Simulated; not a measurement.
# Cu3Sb: unfolded bands, part 2 of 2

Aim: the bands of Cu3Sb unfolded onto the small cell's zone, to see what the superstructure does to them. Spin–orbit coupling is left out of the bands unless a step names it.

DFT, r2SCAN, plane-wave PAW, default files, scalar-relativistic.

So far: Set-up; Effective bands.

## 2. Effective bands (continued)

Shapes are the site's partial DOS without matrix elements, which overweights lines from ligand s bands. Intensity, Cu L-alpha against emission energy less the core level's binding energy, zero at the Fermi level; read off at these points:

| emission energy less the core level's binding energy (eV) | intensity, Cu L-alpha (% of the unpolarised maximum) |
| --- | --- |
| -14.50 | 0.344 |
| -14.00 | 0.387 |
| -13.50 | 0.444 |
| -13.00 | 0.528 |
| -12.50 | 0.660 |
| -12.00 | 0.862 |
| -11.50 | 1.08 |
| -11.00 | 1.16 |
| -10.50 | 1.11 |
| -10.00 | 1.14 |
| -9.50 | 1.30 |
| -9.00 | 1.59 |
| -8.50 | 2.08 |
| -8.00 | 2.98 |
| -7.50 | 4.38 |
| -7.00 | 6.07 |
| -6.50 | 8.62 |
| -6.00 | 13.8 |
| -5.50 | 23.4 |
| -5.00 | 38.7 |
| -4.50 | 65.5 |
| -4.00 | 93.5 |
| -3.62 | 100.0 |
| -3.50 | 99.7 |
| -3.00 | 92.2 |
| -2.50 | 63.0 |
| -2.00 | 32.8 |
| -1.50 | 17.8 |
| -1.00 | 10.7 |
| -0.50 | 6.97 |
| 0.00 | 4.53 |
| 0.50 | 2.90 |
| 1.00 | 2.05 |

Sums over each group's atoms; left-over states aren't shared out by site. Site centres, by row:

| group | element | shell | occupied states | centre of occupied part (eV) | centre up to the window's top (eV) |
| --- | --- | --- | --- | --- | --- |
| Sb1 | Sb | 5s | 1.713 | -9.715 | -8.205 |
| Sb1 | Sb | 5p | 4.062 | -4.546 | -2.155 |
| Sb1 | Sb | 4d | 0.009012 | -4.378 | -2.775 |
| Cu2 | Cu | 4s | 1.461 | -6.995 | -0.835 |
| Cu2 | Cu | 3d | 19.61 | -3.798 | -3.691 |
| Cu4 | Cu | 4s | 0.8005 | -5.91 | -1.16 |
| Cu4 | Cu | 3d | 9.839 | -3.304 | -3.221 |

Window up to 8.3 eV. Shell moments, by row:

| element | shell | occupied states an atom | centre of occupied part (eV) | rms width of occupied part (eV) | centre up to the window's top (eV) | rms width up to the window's top (eV) |
| --- | --- | --- | --- | --- | --- | --- |
| Sb | 5s | 1.713 | -9.715 | 3.562 | -8.205 | 5.15 |
| Sb | 5p | 4.062 | -4.546 | 2.355 | -2.155 | 4.38 |
| Cu | 4s | 0.7539 | -6.611 | 3.579 | -0.9453 | 5.493 |
| Cu | 4p* | 0.1677 | -3.187 | 2.226 | 4.64 | 2.973 |
| Cu | 3d | 9.816 | -3.633 | 1.063 | -3.535 | 1.313 |

Shapes are the site's partial DOS without matrix elements, which overweights lines from ligand s bands. Emission peaks, by row:

| line | energy (eV) | height (%) |
| --- | --- | --- |
| Cu L-alpha | -3.6 | 100 |

Recipe: projected DOS times atomic cross section and asymmetry factor (unpolarised light, 54.7° from the beam), occupied states only, Fermi edge at 300 K, a Lorentzian width of 0.2 eV growing by 0.05 eV per eV of binding energy, and a resolution of 0.1 eV. Curves are cut 10 eV under the photon energy, above any shell that the free atom's threshold puts out of reach, or at the lower edge of the window: 11.2 eV at 21.2 eV, 14.7 eV at 60 eV, 14.7 eV at 1486.7 eV, 14.7 eV at 2984.3 eV and 14.7 eV at 9251.7 eV. A star in tables and legends marks shells that hold the states left over by the projection (1.3 % of the filled ones), a stand-in for orbitals that the files don't project on. Matrix elements of the solid and inelastic losses aren't modelled, nor non-dipole terms, which matter above 3 keV.

Share of each shell in the spectrum's area (%), by photon energy:

| shell | 21.2 eV | 60 eV | 1486.7 eV | 2984.3 eV | 9251.7 eV |
| --- | --- | --- | --- | --- | --- |
| Sb 5s | 0.0 | 0.3 | 4.5 | 12.5 | 37.6 |
| Sb 5p | 14.3 | 0.5 | 7.4 | 17.7 | 31.8 |
| Cu 4s | 0.2 | 0.2 | 2.3 | 5.7 | 12.7 |
| Cu 3d | 85.4 | 98.8 | 85.5 | 63.7 | 17.6 |

States with weight above 0.08 nearest the zero at Γ of the zone, within the window kept, -8.2 to 1.2 eV (levels that the program groups as degenerate share a row):

| E (eV) | weight, total |
| --- | --- |
| -4.65 | 0.29 |
| -3.85 | 1.97 |
| -3.17 | 0.22 |
| -2.87 | 1.21 |
| -0.65 | 0.11 |

States with weight above 0.08 nearest the zero at H of the zone, within the window kept, -8.2 to 1.2 eV (levels that the program groups as degenerate share a row):

| E (eV) | weight, total |
| --- | --- |
| -4.65 | 1.50 |
| -3.17 | 2.13 |
| -0.65 | 0.10 |
| 0.52 | 0.77 |

States with weight above 0.08 nearest the zero at N of the zone, within the window kept, -8.2 to 1.2 eV (levels that the program groups as degenerate share a row):

| E (eV) | weight, total |
| --- | --- |
| -4.69 | 0.66 |
| -4.08 | 0.83 |
| -3.52 | 0.30 |
| -3.25 | 0.24 |
| -3.15 | 0.50 |
| -3.06 | 0.38 |
| -2.91 | 0.25 |
| -2.76 | 0.66 |
| -0.53 | 0.44 |
| 0.64 | 0.45 |

States with weight above 0.08 nearest the zero at P of the zone, within the window kept, -8.2 to 1.2 eV (levels that the program groups as degenerate share a row):

| E (eV) | weight, total |
| --- | --- |
| -5.26 | 1.46 |
| -4.65 | 0.10 |
| -3.85 | 0.51 |
| -3.17 | 0.32 |
| -3.13 | 1.00 |
| -2.87 | 0.38 |
| -0.65 | 0.40 |
| 0.52 | 1.09 |

The DOS rests on a finite mesh, so a small value at the Fermi level is uncertain. At the Fermi level the DOS is 0.92 states/eV a cell, and on the broadened curves Sb 5p holds 33 % of the total there.

## 3. What came out

```yaml
least_gap_of_the_main_run_on_its_meshes_and_path: under 0.05 eV or none
weight_of_the_stored_levels_near_the_edges_6_ev_each_way_at_most_held_by_levels_of_under_half_a_state: 37 %, in 8.4 levels a point
strongest_listed_peak_within_13_ev_of_the_zero_at_1486p7_ev: 3.0 eV binding, mostly Cu 3d
strongest_listed_peak_within_13_ev_of_the_zero_at_21p2_ev: 3.0 eV binding, mostly Cu 3d
cu_3d_centre_of_the_filled_part: -3.63 eV (9.8 states an atom)
```

In words: In Cu3Sb, 27 % of the unfolded weight of the stored levels near the edges (6 eV each way at most) lies in levels of weight 0.8 or more, which follow one band of the small cell, and 37 % in levels under 0.5; close or degenerate levels can share a band's weight without a visible splitting, and the cell has no clear gap on its mesh. At 21.2 eV the valence spectrum has its highest listed peaks within 10.8 eV at 3.0 eV (Cu 3d), 3.8 eV (Cu 3d) and 5.2 eV (Cu 3d). At 1486.7 eV the valence spectrum has its highest listed peaks within 13 eV at 3.0 eV (Cu 3d), 3.8 eV (Cu 3d) and 5.2 eV (Cu 3d). The shell named is the one with most of the intensity, cross sections included, not always the one with most states there. In the main run, from 1486.7 eV towards hard X-rays the Sb 5s share grows by 33 points, as its cross section falls more slowly with photon energy than those of the shells it gains on. The structure comes from a computed Materials Project entry, not from a measurement. Spin–orbit coupling is left out, which matters for the heavy atoms here. The small cell is a construct: the lattice that results if the sites told apart by the superstructure are taken as alike. No such crystal need exist. Point labels of the unfolded spectra are those of the small cell's ideal zone; band tables of other cells use their own zones, and a strained cell shifts the points a little. In an ordered cell, fractional weights come from the new period, which folds the small cell's bands onto each other and mixes them.

Run time: 5.2 s on 4 threads of AMD EPYC 9R45 (Zen 5), shared host (SCF, states at listed k-points, bands and DOS, r2SCAN, Cu3Sb, 4 atoms, k-mesh 10×10×10, cutoff 500 eV, dense mesh 14×14×14).

[Logs are printed without paths, hosts, clocks, repeated set-up lines and the standing remarks that a program may print on its own settings, such as how far it seeks lower states.]

[Hosts, paths, dates, database ids (printed as entryN), source tags and the programs' standing remarks are cut or masked in the printed files.]

[Maps of the electrostatic potential energy from the program leave out the sawtooth potential of an applied field or a dipole correction, so their vacuum need not be flat; work functions include it.]
